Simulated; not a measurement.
A series of runs on SrTiO3 (I4/mcm).

```xyz
10
Lattice="-2.7555 2.7555 3.8980 2.7555 -2.7555 3.8980 2.7555 2.7555 -3.8980" Properties=species:S:1:pos:R:3 pbc="T T T"
Sr    0.0000    2.7555    1.9490
Sr    2.7555    0.0000    1.9490
Ti    0.0000    0.0000    0.0000
Ti    0.0000    0.0000    3.8980
O     0.0000    0.0000    1.9490
O     0.0000    0.0000    5.8470
O     1.3507    4.1062    0.0000
O     1.4048    1.3507    0.0000
O     1.4048   -1.3507    3.8980
O     1.3507    1.4048    3.8980
```

The cell and positions come from the Crystallography Open Database and are kept as given unless a step says otherwise.

Gaps on one mesh (4×4×4 mesh, 493 empty bands, screening to 150 eV, PAW set soft_1 files) as the start is changed. Program: an electronic-structure code.

| run | U (eV) | start gap (eV) | G0W0 gap (eV) |
| --- | --- | --- | --- |
| PBE | 0 | 1.906 | 3.459 |
| PBE+U(Ti-d,5) | 5 | 2.546 | 3.185 |
| PBE+U(Ti-d,6) | 6 | 2.708 | 3.132 |

**Question.** Fit the last column against U by a straight line and predict the withheld run, PBE+U(Ti-d,2) (U = 2). How good is the prediction?

Least squares: the means are x = 3.667 and y = 3.259 eV; Σ(x − x̄)(y − ȳ) = -1.126 and Σ(x − x̄)² = 20.67, so the slope is -0.0545.

G0W0: 3.459 −0.0545 x eV, with an r.m.s. residual of 0.001 eV. It predicts 3.350 eV; the run gave 3.350 eV, a miss of +0.000 eV, 0 % of the range of the series. The prediction is good.

The slopes are 0.132 (start) and -0.055 (G0W0) eV per unit.

Limits: not at the basis limit; no spin-orbit coupling.

Wall times in the study that this comes from, which may hold more runs than are used here (G0W0, SrTiO3, 10 atoms, k-mesh 4×4×4, cutoff 420 eV, 493 empty bands, screening cutoff 150 eV, contour deformation), all on 1 × NVIDIA H100 80GB HBM3 (shared by up to 6 runs) with 2 threads of AMD EPYC 7R13 (Zen 3), shared host:

| level | runs | wall time |
| --- | --- | --- |
| PBE | 1 | 28 s |
| PBE+U | 3 | 23 to 31 s each |

[Paths, hosts, dates, memory and timing lines, banners, echoed tables and standing remarks are left out of the program output.]

[Logs are printed without paths, hosts, clocks, repeated set-up lines and the standing remarks that a program may print on its own settings, such as how far it seeks lower states.]

[Runs of the session that timed out or met a known fault of the program may be left out.]

[Cells called generated may have been cut or substituted from an entry of the Crystallography Open Database or the Materials Project.]

[Hosts, paths, dates, database ids (printed as entryN), source tags and the programs' standing remarks are cut or masked in the printed files.]
